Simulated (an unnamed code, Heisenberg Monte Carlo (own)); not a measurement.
# CrTe2: the spin model worked by hand

Task: from a short table of exchange couplings for CrTe2, derive the molecular field and what follows from it.

Program: the unnamed code. Level of theory: PBEsol with U = 3.5 eV on Cr d; plane-wave spin-polarised DFT, collinear, default PAW files, exchange couplings from one run's states. Results are calculated unless marked as measured.

In doubt: couplings from runs with rigid moments are approximate, which bears on exchange couplings and what follows from them.

## (1) Starting point

Symmetry: P-3m1, No. 164, trigonal system. Conventional cell: a = 3.863 Å, b = 3.863 Å, c = 6.200 Å, α = 90.00°, β = 90.00°, γ = 120.00°. Nearest to Cr lie 6 Te at 2.71 Å. Nearest to Te lie 3 Cr at 2.71 Å. Farther neighbours and most contacts between anions are not listed.

## (2) The couplings

input.yaml

```yaml
crystal:
  lattice:
    - [3.8632595901, 0.0, 0.0]
    - [-1.9316297951, 3.3456809465, 0.0]
    - [0.0, 0.0, 12.3991064244]
  atoms:
    - { symbol: Cr, position: [0.0, 0.0, 0.25], spin: 3.4 }
    - { symbol: Cr, position: [0.0, 0.0, 0.75], spin: -3.4 }
    - { symbol: Te, position: [0.33333333, 0.66666667, 0.126062265] }
    - { symbol: Te, position: [0.33333333, 0.66666667, 0.626062265] }
    - { symbol: Te, position: [0.66666667, 0.33333333, 0.373937735] }
    - { symbol: Te, position: [0.66666667, 0.33333333, 0.873937735] }
magnetization:
  spin_polarized: true
kpoints:
  mp_grid: { grid: [10, 10, 3] }
  band_path:
    path:
      - [0.0, 0.0, 0.0]
      - [0.5, 0.0, 0.0]
      - [0.3333333333, 0.3333333333, 0.0]
      - [0.0, 0.0, 0.0]
      - [0.0, 0.0, 0.5]
      - [0.5, 0.0, 0.5]
      - [0.3333333333, 0.3333333333, 0.5]
    npoints: 11
hamiltonian:
  xc: pbesol
  hubbard:
    sites: [{ species: Cr, l: d, u_eff: 3.5, starting_ns: occupation_matrices }]
scf:
  occupations: { method: fermi_dirac, width: 0.05 }
  lower_state_search: "off"
output:
  write_bands: true
  eigenstates:
    nscf_kmesh: { grid: [10, 10, 3] }
    top_band: c92
    exchange_couplings: { magnetic: [{ species: Cr }] }
checkpoint:
  read: ground.run
```

Run with:

```console
> dft run input.yaml --threads 2 --pin off --max-ram 5120MiB --backend cpu --events-out ev --progress --plain --runs-dir out
```

Numbers of over 12 decimals in the logs are rounded to 6 here.

The program printed:

```text
[...]
k-point 1 ↑: bands = [... 42 lower, 10.2724, 10.2919, 10.2919, 10.5414, 10.5414, 12.0881, 12.0881, 12.7917, ... 10 higher]
  k-point 2 ↑: bands = [... 42 lower, 9.6032, 10.0236, 10.0400, 10.3888, 10.7289, 11.5454, 11.9854, 12.7742, ... 10 higher]
  k-point 35 ↓: bands = [... 42 lower, 7.4437, 7.8204, 7.9982, 8.4855, 8.7887, 10.7373, 10.9795, 13.0969, ... 10 higher]
Occupation matrices written to <dir>
[key lines of the parts left out:]
SCF converged after 12 iterations
Magnetization: 0.0000 μB (46.0000 up, 46.0000 down)
Free energy (F): -34301.016099 eV
Fermi energy:    9.495442 eV
```

Wall time 99 s (2 threads of Arm Neoverse V2, shared host); peak memory 1.3 GiB; 3.3 min of CPU time.

No rotation is typed; constrained moments failed or did not fit here, and the run fell back to rigid ones.

This run about the antiferromagnetic state, at rigid moments, gave the couplings below. The convention is E = −Σ J_ij e_i·e_j over ordered pairs of unit vectors, so every pair counts twice and J > 0 favours parallel moments. The Cr atoms that carry the moments see the same couplings, so one of them stands for all; s is +1 for neighbours whose moment is parallel in this state and −1 for opposed ones.

```csv
distance (Å),neighbours z,s,J (meV)
3.86,6,+1,7.47
6.20,2,-1,0.779
6.69,6,+1,1.12
7.30,12,-1,-0.0644
7.73,6,+1,-0.933
9.12,6,-1,-1.77
9.12,6,-1,-0.111
9.91,12,-1,-0.109
10.22,12,+1,-0.344
```

Shells beyond 10.22 Å are left out: from this cut on the running sum stays, over the next shells, within 2.5 % of the sum out to 11.6 Å, so closeness to the program's value is partly built in; the exercise shows the formula.

## (3) Mean-field temperature

In mean field each spin sees h = 2 J₀ m along its own direction, with J₀ = Σ z s J (the 2 comes from counting each pair twice). For classical unit spins m = coth x − 1/x with x = h/k_BT, which is x/3 for small x, so order sets in at k_BT = 2 J₀/3.

| distance (Å) | z × s × J | term (meV) | running J₀ (meV) | 2 J₀/3k_B (K) |
| --- | --- | --- | --- | --- |
| 3.86 | 6 × (+1) × (7.47) | 44.8 | 44.8 | 347 |
| 6.20 | 2 × (-1) × (0.779) | -1.56 | 43.3 | 335 |
| 6.69 | 6 × (+1) × (1.12) | 6.72 | 50.0 | 387 |
| 7.30 | 12 × (-1) × (-0.0644) | 0.773 | 50.8 | 393 |
| 7.73 | 6 × (+1) × (-0.933) | -5.60 | 45.2 | 349 |
| 9.12 | 6 × (-1) × (-1.77) | 10.6 | 55.8 | 432 |
| 9.12 | 6 × (-1) × (-0.111) | 0.666 | 56.4 | 437 |
| 9.91 | 12 × (-1) × (-0.109) | 1.31 | 57.8 | 447 |
| 10.22 | 12 × (+1) × (-0.344) | -4.13 | 53.6 | 415 |

With k_B = 0.08617 meV/K: T = 2 × 53.62 / (3 × 0.08617) = 415 K. The program, summing all shells, gives 415 K.

## (4) Energies of other orders

The energy of a collinear order is −Σ z s J a spin, with the signs s of that order. Summed by program over every pair out to 11.6 Å, against the free energies of self-consistent runs at a smearing of 0.05 eV (meV a magnetic atom, above «antiferro q=(0,0,1/2) +−»; q in fractions of the reciprocal vectors of the smallest cell):

| typed order | from the couplings | self-consistent | largest moment (μB) |
| --- | --- | --- | --- |
| ferro + | 23.6 | 28.5 | 3.34 |
| antiferro q=(0,1/2,0) +− | 70.5 | 109 | 3.32 |
| antiferro q=(0,1/2,1/2) +− | 79.0 | 119 | 3.30 |

## (5) Summary of results

```
J₀ from the table                     : 53.6 meV
mean-field temperature by hand        : 415 K
mean-field temperature of the program : 415 K
```

What this shows: The table gives J₀ = 53.6 meV and a mean-field temperature of 415 K, 0.034 % from the program's value. Summed by distance, the neighbours at 3.86 Å support the order most, with 44.8 meV. The negative terms, 3 of 9, work against the order and lower J₀ by 11.3 meV together. The couplings miss the energies of the other orders by up to 36 %; leaving out the last 1 Å of pairs moves the sums by up to 0.267 meV. Fluctuations lower the estimate: 288 K by Tyablikov, 286 K by Monte Carlo (own code), smoothed heat-capacity peak and 315 K by its susceptibility peak, against 415 K in mean field. The measured 320 K (Curie temperature; “Stability of the In-Plane Room Temperature van der Waals Ferromagnet Chromium Ditelluride and Its Conversion to Chromium-Interleaved CrTe2 Compounds” (2023, arxiv:2301.09127)) is not set against the computed temperatures: the state computed is of another kind than the measured one, or its couplings lead away from it.

What this leaves open: This exercise is set only for crystals whose listed pairs give the program's mean-field value within 4 %, so that agreement is no test of the method. Temperatures are for classical spins of fixed length. Couplings at rigid moments can miss size and sign. The cell is a computed entry of a database, at its computed volume; whether it is the phase that this substance takes at low temperature was not checked, so the results belong to this structure alone. The program's own search for lower states was off in the run that this rests on. This state has no gap, for one spin at least. Whether the real crystal is a metal was not checked: correlation or a distortion that this level or cell lacks can open a gap in such compounds, and a U can create order in a metal.

[Logs and program files are shortened in this print: banners, set-up blocks, solver, clock and traceback lines can be left out without a mark of their own.]

[Logs are printed without paths, hosts, clocks, repeated set-up lines and the standing remarks that a program may print on its own settings, such as how far it seeks lower states.]

[Hosts, paths, dates, database ids (printed as entryN), source tags and the programs' standing remarks are cut or masked in the printed files.]

[Where a cell is said to come from a database of computed structures, the database is the Materials Project.]
